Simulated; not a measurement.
# The valence band of AgI as photoemission sees it, part 2 of 3

What would valence photoemission of AgI look like, and what sets its shape? Spin–orbit coupling is left out of the bands throughout.

DFT, LDA, plane-wave PAW, default files, scalar-relativistic (the session's first sound run).

So far, gap on the k-mesh (eV): step 2 (the base run, LDA) 1.05; step 3 (a hybrid functional, HSE06) 2.49.

The database entry behind the starting cell differs from later determinations by our own check (about 0.3 % short), so it need not match the best structure at ambient conditions.

### 4. With RPBE

This step: DFT, RPBE, plane-wave PAW, default files, scalar-relativistic.

The run is repeated with RPBE on the same cell, to see how much the levels hang on the functional.

File input.yaml:

```yaml
crystal:
  lattice:
    - [0.0, 3.2365, 3.2365]
    - [3.2365, 0.0, 3.2365]
    - [3.2365, 3.2365, 0.0]
  atoms:
    - { symbol: I, position: [0.75, 0.75, 0.75] }
    - { symbol: Ag, position: [0.0, 0.0, 0.0] }
kpoints:
  mp_grid: { grid: [8, 8, 8] }
  band_path:
    path:
      - [[0.0, 0.0, 0.0], [-0.5, -0.5, 0.0], [-0.375, -0.375, 0.25]]
      - [[-0.375, 0.0, 0.375], [0.0, 0.0, 0.0], [0.0, 0.0, 0.5], [-0.5, -0.25, 0.25], [-0.5, -0.5, 0.0]]
    npoints: 15
scf:
  occupations: { method: fermi_dirac, width: 0.02 }
  n_extra_bands: 8
hamiltonian:
  xc: rpbe
  pseudopotentials: { kind: paw }
output:
  forces: true
  stress: true
  dos:
    projected: true
    de: 0.05
    e_range: [-36, 12]
    nscf_kmesh: { grid: [14, 14, 14] }
  fatbands: true
```

Started as:

```
$ dft run input.yaml --threads 2 --pin off --max-ram 4096MiB --backend cpu --events-out ev --progress --plain --runs-dir out
```

Numbers of over 12 decimals in the logs are rounded to 6 here.

The log of the run:

```text
[...]
Crystal: 2 atoms, lattice volume = 67.804 Å³
Basis set: ecut = 420 eV, 1363 PW (Γ), exchange–correlation on 64×64×64 points (8 copies of the dense FFT grid, shifted against one another)
Bands: 26, of which v1, the nominal top of the filled ones, is band 18 counted from 1 (17 counted from 0)
Symmetry: 24 space group operations
[...]
k-points: 29 of 512 (time reversal used)
[...]
SCF iter   1: F=—  HF=-15121.144013 eV  |F-HF|=—  |Δ(HF+E_count)|=         —  Δρ=3.08e-3  dr2=6.97e-3  ethr=1.77e-3  ⟨swp⟩=6.4  Hψ=3808  notcnv=0
[...]
SCF iter   6: F=-15121.142713 eV  HF=-15121.142713 eV  |F-HF|=1.48e-9  |Δ(HF+E_count)|=   3.64e-7  Δρ=4.67e-6  dr2=1.34e-8  ethr=2.78e-10  ⟨swp⟩=9.9  Hψ=3926  notcnv=0
SCF 1 converged in 6 iterations: F = -15121.142713 eV  dr2 = 1.34e-8
[...]
NSCF: frozen V_eff on 92 k-points
[...]
SCF converged after 6 iterations
Free energy (F): -15121.142713 eV
[...]
Internal energy: -15121.142713 eV  (E = F + TS)
E sigma→0 (E₀):  -15121.142713 eV
Fermi energy:    7.857107 eV
[...]
--- Stress (GPa, compression-positive) ---
        4.123673      -0.000000       0.000000
        0.000000       4.123673       0.000000
       -0.000000       0.000000       4.123673
  P = ⅓ Tr σ = 4.1237 GPa (41.237 kbar)
--- Band table (eV; the first three rows and the last of 29) ---
  k-point 0: bands = [... 14 lower, 3.9850, 7.0785, 7.0785, 7.0785, 8.6133, 12.9101, 12.9101, 12.9101, ... 4 higher]
  k-point 1: bands = [... 14 lower, 3.9815, 6.4112, 6.9673, 6.9673, 9.2052, 12.7313, 13.0840, 13.0840, ... 4 higher]
  k-point 2: bands = [... 14 lower, 3.9825, 5.3783, 6.7086, 6.7086, 9.8346, 12.9623, 13.3726, 13.3726, ... 4 higher]
  k-point 28: bands = [... 14 lower, 4.2151, 4.3092, 4.9337, 5.4427, 11.9224, 12.4763, 13.6228, 14.3524, ... 4 higher]
```

It took 12 s on 2 threads of Arm Neoverse V2, shared host; peak memory 0.37 GiB.

This step gave:

```
free energy                                    : -15121.1427 eV
Fermi energy                                   : 7.857 eV
pressure                                       : 4.124 GPa
gap on the k-mesh                              : 1.535 eV
share of occupied states in no projected shell : 0.0071 of the occupied states in the window
gap on the path                                : 1.535 eV
least direct gap on the path                   : 1.535 eV
```

The electronic bands at the labelled points (eV, zero at the valence-band maximum; v1 is the highest filled band, c1 the lowest empty one):

```
          point     v4     v3     v2     v1    c1    c2    c3    c4
              Γ  -3.09   0.00   0.00   0.00  1.53  5.83  5.83  5.83
0.47 of the way  -3.05  -1.36  -0.83  -0.83  3.41  4.53  7.15  7.15
              X  -2.96  -2.61  -1.80  -1.80  3.79  3.95  8.76  9.80
0.53 of the way  -2.91  -2.76  -1.91  -1.68  3.93  4.34  8.34  9.02
              U  -3.06  -2.81  -2.00  -1.43  4.06  5.14  7.91  8.16
      jump to K  -3.06  -2.81  -2.00  -1.43  4.06  5.14  7.91  8.16
0.53 of the way  -3.07  -1.74  -1.02  -0.35  3.29  5.60  6.31  6.40
              Γ  -3.09   0.00   0.00   0.00  1.53  5.83  5.83  5.83
0.47 of the way  -3.10  -1.57  -0.33  -0.33  2.70  5.80  6.26  6.26
              L  -3.06  -2.94  -0.73  -0.73  2.89  6.33  6.33  7.49
0.47 of the way  -3.05  -2.85  -1.48  -1.06  3.90  5.62  6.69  7.68
              W  -2.86  -2.77  -2.15  -1.64  4.84  5.40  6.54  7.27
0.53 of the way  -2.89  -2.77  -1.94  -1.71  4.28  4.29  8.10  8.28
              X  -2.96  -2.61  -1.80  -1.80  3.79  3.95  8.76  9.80
```

Of the projections kept (I s, I p, Ag s, Ag d, not projected), the largest for each band there; the rest of the weight can lie on other orbitals:

| point | v4 | v3 | v2 | v1 | c1 | c2 | c3 | c4 |
| --- | --- | --- | --- | --- | --- | --- | --- | --- |
| Γ | Ag d 1.00 | I p 0.68 | I p 0.68 | I p 0.68 | Ag s 0.80 | not projected 1.00 | not projected 1.00 | not projected 1.00 |
| X | Ag d 0.96 | Ag d 0.71 | I p 0.63 | I p 0.63 | not projected 0.99 | Ag s 0.48 | not projected 0.73 | not projected 0.99 |
| U | Ag d 1.00 | Ag d 0.95 | I p 0.48 | I p 0.64 | not projected 0.52 | not projected 0.61 | not projected 0.91 | not projected 0.99 |
| K | Ag d 1.00 | Ag d 0.95 | I p 0.48 | I p 0.64 | not projected 0.52 | not projected 0.61 | not projected 0.91 | not projected 0.99 |
| Γ | Ag d 1.00 | I p 0.68 | I p 0.68 | I p 0.68 | Ag s 0.80 | not projected 1.00 | not projected 1.00 | not projected 1.00 |
| L | Ag d 1.00 | Ag d 0.97 | I p 0.67 | I p 0.67 | Ag s 0.61 | not projected 0.99 | not projected 0.99 | not projected 0.88 |

The DOS has structure finer than the step of the table below, so its rows give means over 1 eV, whole bins alone (the curve runs from -14.3 to 10.6 eV). Peaks (eV: height): total -12.5: 11.5, -4.1: 12.8, -3.1: 31.1; Ag 4d -4.1: 7.76, -3.1: 30.6; I 5p -4.2: 5.09, -0.8: 1.76; I 5s -12.5: 10.9; Ag 5s -12.6: 0.366, -4.3: 0.648, -4.0: 0.512, 4.0: 1.14.

* holds the states left over by the projection beside any projected weight of its own. Table of DOS by E, zero at the valence-band maximum; means over each step; values in states/eV/cell:

| E (eV) | total | Ag 4d | I 5p | I 5s | Ag 5s | Ag 5p* |
| --- | --- | --- | --- | --- | --- | --- |
| -13 | 1.20 | 0.0214 | 7.6e-4 | 1.09 | 0.0875 | 6.4e-4 |
| -12 | 0.796 | 0.0194 | 3.4e-4 | 0.753 | 0.0214 | 5.2e-4 |
| -11 | 0 | 0 | 0 | 0 | 0 | 0 |
| -10 | 0 | 0 | 0 | 0 | 0 | 0 |
| -9 | 0 | 0 | 0 | 0 | 0 | 0 |
| -8 | 0 | 0 | 0 | 0 | 0 | 0 |
| -7 | 0 | 0 | 0 | 0 | 0 | 0 |
| -6 | 0 | 0 | 0 | 0 | 0 | 0 |
| -5 | 0.0645 | 0.0209 | 0.0341 | 5.7e-5 | 0.00916 | 2.3e-4 |
| -4 | 5.94 | 3.07 | 2.53 | 0.00365 | 0.311 | 0.0257 |
| -3 | 5.14 | 4.88 | 0.152 | 0.0297 | 0.0563 | 0.0219 |
| -2 | 1.90 | 0.910 | 0.865 | 0.0243 | 0.0606 | 0.0361 |
| -1 | 2.58 | 0.909 | 1.59 | 0.0103 | 0.0289 | 0.0491 |
| 0 | 0.377 | 0.121 | 0.250 | 6.7e-4 | 0.00196 | 0.00433 |
| 1 | 0 | 0 | 0 | 0 | 0 | 0 |
| 2 | 0.0522 | 5.1e-4 | 0.00705 | 0.00715 | 0.0365 | 1.0e-3 |
| 3 | 0.526 | 0.00244 | 0.0950 | 0.0364 | 0.332 | 0.0600 |
| 4 | 1.52 | 0.00921 | 0.273 | 0.0311 | 0.716 | 0.491 |
| 5 | 1.07 | 0.00424 | 0.0665 | 0.00195 | 0.133 | 0.869 |
| 6 | 1.76 | 0.00549 | 0.0331 | 0.00150 | 0.0408 | 1.68 |
| 7 | 1.87 | 0.00545 | 0.0296 | 0.00158 | 0.0483 | 1.78 |
| 8 | 1.14 | 0.00296 | 0.0154 | 5.4e-4 | 0.0342 | 1.09 |
| 9 | 1.68 | 0.00292 | 0.0131 | 6.7e-4 | 0.0257 | 1.64 |
| 10 | 1.27 | 0.00160 | 0.00367 | 4.9e-4 | 0.00587 | 1.26 |

This run's widths, added to any smearing of the DOS itself: Gaussian 0.6 eV, Lorentzian 0.1 eV plus 0.05 an eV of depth. Table of intensity by binding energy, zero at the valence-band maximum; values in % of the maximum within 13 eV:

```csv
binding energy (eV),40.8 eV,1486.7 eV,5950 eV,9251.7 eV
-1,0.585,0.715,0.995,1.02
0,3.59,5.16,8.92,9.60
1,20.0,28.6,49.2,52.9
2,22.8,27.7,37.7,38.1
3,99.1,99.1,84.2,66.5
4,61.4,73.7,98.0,97.6
5,6.99,8.56,11.9,12.1
6,1.40,1.67,2.25,2.31
7,0.655,0.813,1.22,1.34
8,0.391,0.535,0.977,1.18
9,0.266,0.450,1.09,1.45
10,0.206,0.521,1.69,2.42
11,0.204,1.03,4.23,6.27
12,0.571,6.04,27.3,41.1
13,0.578,6.73,30.7,46.2
14,0.141,1.03,4.49,6.73
```

Spectra as before, but with a recipe of its own (widths, and in some runs the light), which changes peak heights and what is resolved: Gaussian 0.6 eV, Lorentzian 0.1 eV plus 0.05 times the binding energy, unpolarised light, analyser at 54.7°, Fermi edge at 300 K; some photon energies differ too.

The two runs compared:

| quantity | this run | base run | difference |
| --- | --- | --- | --- |
| gap on the path (eV) | 1.5349 | 1.0546 | 0.480 |
| least direct gap on the path (eV) | 1.5349 | 1.0546 | 0.480 |
| gap on the k-mesh (eV) | 1.5349 | 1.0546 | 0.480 |

The two runs differ clearly in the gap on the k-mesh: 1.53 eV against 1.05 eV.

At this level the gap is 1.53 eV on the path.

### 5. Another volume

This step: DFT, LDA, plane-wave PAW, default files, scalar-relativistic.

A changed volume shows how band widths and levels follow the bond length.

The cell differs from the one that the last finished run ended in (a 4.577 → 4.637 Å, b 4.577 → 4.637 Å, c 4.577 → 4.637 Å).

Edit input.yaml of step 4 so:

```diff
@@ -2,5 +2,5 @@
   lattice:
-    - [0.0, 3.2365, 3.2365]
-    - [3.2365, 0.0, 3.2365]
-    - [3.2365, 3.2365, 0.0]
+    - [0.0, 3.2790904105, 3.2790904105]
+    - [3.2790904105, 0.0, 3.2790904105]
+    - [3.2790904105, 3.2790904105, 0.0]
   atoms:
@@ -19,3 +19,3 @@
 hamiltonian:
-  xc: rpbe
+  xc: lda
   pseudopotentials: { kind: paw }
```

The log of the run:

```text
[...]
Crystal: 2 atoms, lattice volume = 70.516 Å³
Basis set: ecut = 420 eV, 1411 PW (Γ)
Bands: 26, of which v1, the nominal top of the filled ones, is band 18 counted from 1 (17 counted from 0)
Symmetry: 24 space group operations
[...]
k-points: 29 of 512 (time reversal used)
[...]
SCF iter   1: F=—  HF=-14814.247295 eV  |F-HF|=—  |Δ(HF+E_count)|=         —  Δρ=7.34e-3  dr2=3.06e-2  ethr=1.77e-3  ⟨swp⟩=6.3  Hψ=3795  notcnv=0
[...]
SCF iter   7: F=-14814.238143 eV  HF=-14814.238143 eV  |F-HF|=1.19e-9  |Δ(HF+E_count)|=  6.77e-10  Δρ=1.64e-6  dr2=1.67e-9  ethr=8.21e-11  ⟨swp⟩=2.0  Hψ=2461  notcnv=0
SCF 1 converged in 7 iterations: F = -14814.238143 eV  dr2 = 1.67e-9
[...]
SCF converged after 7 iterations
Free energy (F): -14814.238143 eV
[...]
Internal energy: -14814.238143 eV  (E = F + TS)
E sigma→0 (E₀):  -14814.238143 eV
Fermi energy:    6.592935 eV
[...]
--- Stress (GPa, compression-positive) ---
       -3.118765       0.000000      -0.000000
        0.000000      -3.118765       0.000000
       -0.000000       0.000000      -3.118765
  P = ⅓ Tr σ = -3.1188 GPa (-31.188 kbar)
--- Band table (eV; the first three rows and the last of 29) ---
  k-point 0: bands = [... 14 lower, 3.0757, 6.0539, 6.0539, 6.0539, 7.1095, 11.7566, 11.7566, 11.7566, ... 4 higher]
  k-point 1: bands = [... 14 lower, 3.0722, 5.3513, 5.9485, 5.9485, 7.7586, 11.4983, 11.9236, 11.9236, ... 4 higher]
  k-point 2: bands = [... 14 lower, 3.0726, 4.3650, 5.7032, 5.7032, 8.4242, 11.5870, 12.1999, 12.1999, ... 4 higher]
  k-point 28: bands = [... 14 lower, 3.2857, 3.3645, 3.9925, 4.4758, 10.6145, 11.1432, 12.2714, 12.9891, ... 4 higher]
```

Run time: 13 s. Hardware: 2 threads; peak memory 0.36 GiB; 26 s of CPU time.

This step gave:

```yaml
free_energy: -14814.2381 eV
fermi_energy: 6.593 eV
pressure: -3.119 GPa
gap_on_the_k_mesh: 1.056 eV
share_of_occupied_states_in_no_projected_shell: 0.0075 of the occupied states in the window
gap_on_the_path: 1.056 eV
least_direct_gap_on_the_path: 1.056 eV
```

The electronic bands at the labelled points (eV, zero at the valence-band maximum; v1 is the highest filled band, c1 the lowest empty one):

```
          point     v4     v3     v2     v1    c1    c2    c3    c4
              Γ  -2.98   0.00   0.00   0.00  1.06  5.70  5.70  5.70
0.47 of the way  -2.94  -1.38  -0.79  -0.79  3.01  4.31  6.94  6.94
              X  -2.87  -2.54  -1.71  -1.71  3.49  3.71  8.14  9.37
0.53 of the way  -2.83  -2.67  -1.83  -1.60  3.65  4.07  7.82  8.73
              U  -2.95  -2.73  -1.94  -1.36  3.79  4.84  7.45  7.93
      jump to K  -2.95  -2.73  -1.94  -1.36  3.79  4.84  7.45  7.93
0.47 of the way  -2.95  -1.96  -1.20  -0.43  3.17  5.43  5.92  6.40
              Γ  -2.98   0.00   0.00   0.00  1.06  5.70  5.70  5.70
0.47 of the way  -2.98  -1.56  -0.32  -0.32  2.31  5.47  6.12  6.12
              L  -2.95  -2.85  -0.69  -0.69  2.56  6.18  6.18  6.90
0.53 of the way  -2.93  -2.74  -1.57  -1.10  3.78  5.28  6.30  7.53
              W  -2.77  -2.69  -2.06  -1.58  4.56  5.09  6.22  6.93
0.53 of the way  -2.81  -2.68  -1.86  -1.64  3.98  4.04  7.63  7.93
              X  -2.87  -2.54  -1.71  -1.71  3.49  3.71  8.14  9.37
```

Of the projections kept (I s, I p, Ag s, Ag d, not projected), the largest for each band there; the rest of the weight can lie on other orbitals:

| point | v4 | v3 | v2 | v1 | c1 | c2 | c3 | c4 |
| --- | --- | --- | --- | --- | --- | --- | --- | --- |
| Γ | Ag d 1.00 | I p 0.69 | I p 0.69 | I p 0.69 | Ag s 0.81 | not projected 1.00 | not projected 1.00 | not projected 1.00 |
| X | Ag d 0.97 | Ag d 0.72 | I p 0.64 | I p 0.64 | not projected 0.99 | Ag s 0.47 | not projected 0.73 | not projected 0.99 |
| U | Ag d 1.00 | Ag d 0.95 | I p 0.48 | I p 0.64 | not projected 0.53 | not projected 0.60 | not projected 0.92 | not projected 0.99 |
| K | Ag d 1.00 | Ag d 0.95 | I p 0.48 | I p 0.64 | not projected 0.53 | not projected 0.60 | not projected 0.92 | not projected 0.99 |
| Γ | Ag d 1.00 | I p 0.69 | I p 0.69 | I p 0.69 | Ag s 0.81 | not projected 1.00 | not projected 1.00 | not projected 1.00 |
| L | Ag d 1.00 | Ag d 0.98 | I p 0.67 | I p 0.67 | Ag s 0.61 | not projected 0.99 | not projected 0.99 | not projected 0.88 |

The DOS has structure finer than the step of the table below, so its rows give means over 1 eV, whole bins alone (the curve runs from -14.2 to 10.1 eV). Peaks (eV: height): total -12.4: 12.1, -3.9: 13.2, -2.9: 23.6, 6.2: 3.61; Ag 4d -3.9: 8.15, -2.9: 23.2; I 5p -4.0: 4.79, -0.8: 1.82; I 5s -12.4: 11.6; Ag 5s -12.5: 0.385, -4.1: 0.772, -3.8: 0.503, 3.8: 1.04.

* holds the states left over by the projection beside any projected weight of its own. DOS against E, zero at the valence-band maximum; means over each step; values in states/eV/cell:

```csv
E (eV),total,Ag 4d,I 5p,I 5s,Ag 5s,Ag 5p*
-13,0.786,0.0108,4.4e-4,0.710,0.0635,3.3e-4
-12,1.21,0.0249,5.0e-4,1.15,0.0376,6.6e-4
-11,0,0,0,0,0,0
-10,0,0,0,0,0,0
-9,0,0,0,0,0,0
-8,0,0,0,0,0,0
-7,0,0,0,0,0,0
-6,0,0,0,0,0,0
-5,0,0,0,0,0,0
-4,6.00,3.11,2.52,0.00413,0.343,0.0251
-3,5.02,4.80,0.124,0.0240,0.0512,0.0207
-2,1.86,0.936,0.786,0.0255,0.0741,0.0364
-1,2.72,0.941,1.67,0.0105,0.0353,0.0553
0,0.408,0.128,0.272,6.7e-4,0.00239,0.00503
1,0.00712,1.1e-4,8.2e-4,0.00102,0.00509,7.5e-5
2,0.128,0.00145,0.0244,0.0130,0.0843,0.00472
3,0.777,0.00386,0.159,0.0380,0.473,0.104
4,1.43,0.00919,0.249,0.0161,0.582,0.574
5,1.32,0.00564,0.0579,0.00139,0.0854,1.17
6,2.03,0.00613,0.0352,0.00121,0.0360,1.95
7,1.51,0.00442,0.0265,9.0e-4,0.0418,1.44
8,1.06,0.00249,0.0143,3.5e-4,0.0254,1.02
9,1.84,0.00283,0.0133,6.1e-4,0.0176,1.81
```

This run's widths, added to any smearing of the DOS itself: Gaussian 0.15 eV, Lorentzian 0.1 eV plus 0.05 an eV of depth. Table of intensity by binding energy, zero at the valence-band maximum; values in % of the maximum within 13 eV:

```csv
binding energy (eV),150 eV,1486.7 eV,2150 eV,5950 eV
-1.0,0.646,0.449,0.501,0.751
-0.5,1.01,0.694,0.782,1.21
0.0,3.82,2.47,2.91,5.11
0.5,18.2,11.4,13.7,25.1
1.0,31.2,19.8,23.5,42.2
1.5,32.2,21.4,24.8,41.6
2.0,21.5,15.5,17.2,24.8
2.5,33.4,29.2,30.0,31.5
3.0,91.0,90.9,91.0,78.6
3.5,35.2,27.9,30.1,39.0
4.0,79.3,57.4,63.8,93.6
4.5,14.9,10.2,11.5,17.7
5.0,3.87,2.75,3.04,4.43
5.5,1.98,1.38,1.52,2.21
6.0,1.30,0.859,0.950,1.42
6.5,0.998,0.603,0.673,1.07
7.0,0.851,0.460,0.520,0.890
7.5,0.794,0.374,0.432,0.813
8.0,0.802,0.323,0.383,0.805
8.5,0.871,0.297,0.363,0.859
9.0,1.01,0.293,0.371,0.986
9.5,1.27,0.312,0.411,1.22
10.0,1.72,0.367,0.503,1.64
10.5,2.57,0.488,0.693,2.43
11.0,4.40,0.766,1.12,4.14
11.5,9.35,1.54,2.29,8.77
12.0,28.6,4.58,6.89,26.8
12.5,68.9,10.9,16.5,64.5
13.0,25.9,4.11,6.20,24.2
13.5,8.71,1.41,2.11,8.16
14.0,4.14,0.690,1.02,3.89
```

Spectra as before, but with a recipe of its own (widths, and in some runs the light), which changes peak heights and what is resolved: Gaussian 0.15 eV, Lorentzian 0.1 eV plus 0.05 times the binding energy, linear light, analyser at 0°, Fermi edge at 20 K; some photon energies differ too.

Side by side:

```
                         quantity  this run  base run  difference
             gap on the path (eV)    1.0556    1.0546     0.00100
least direct gap on the path (eV)    1.0556    1.0546     0.00100
           gap on the k-mesh (eV)    1.0556    1.0546     0.00102
```

(Part 2 of 3 ends here.)

[Logs are printed without paths, hosts, clocks, repeated set-up lines and the standing remarks that a program may print on its own settings, such as how far it seeks lower states.]

[Hosts, paths, dates, database ids (printed as entryN), source tags and the programs' standing remarks are cut or masked in the printed files.]

[Maps of the electrostatic potential energy from the program leave out the sawtooth potential of an applied field or a dipole correction, so their vacuum need not be flat; work functions include it.]

[Peak lists hold at most the 14 tallest peaks of each spectrum; further lines can be left out.]
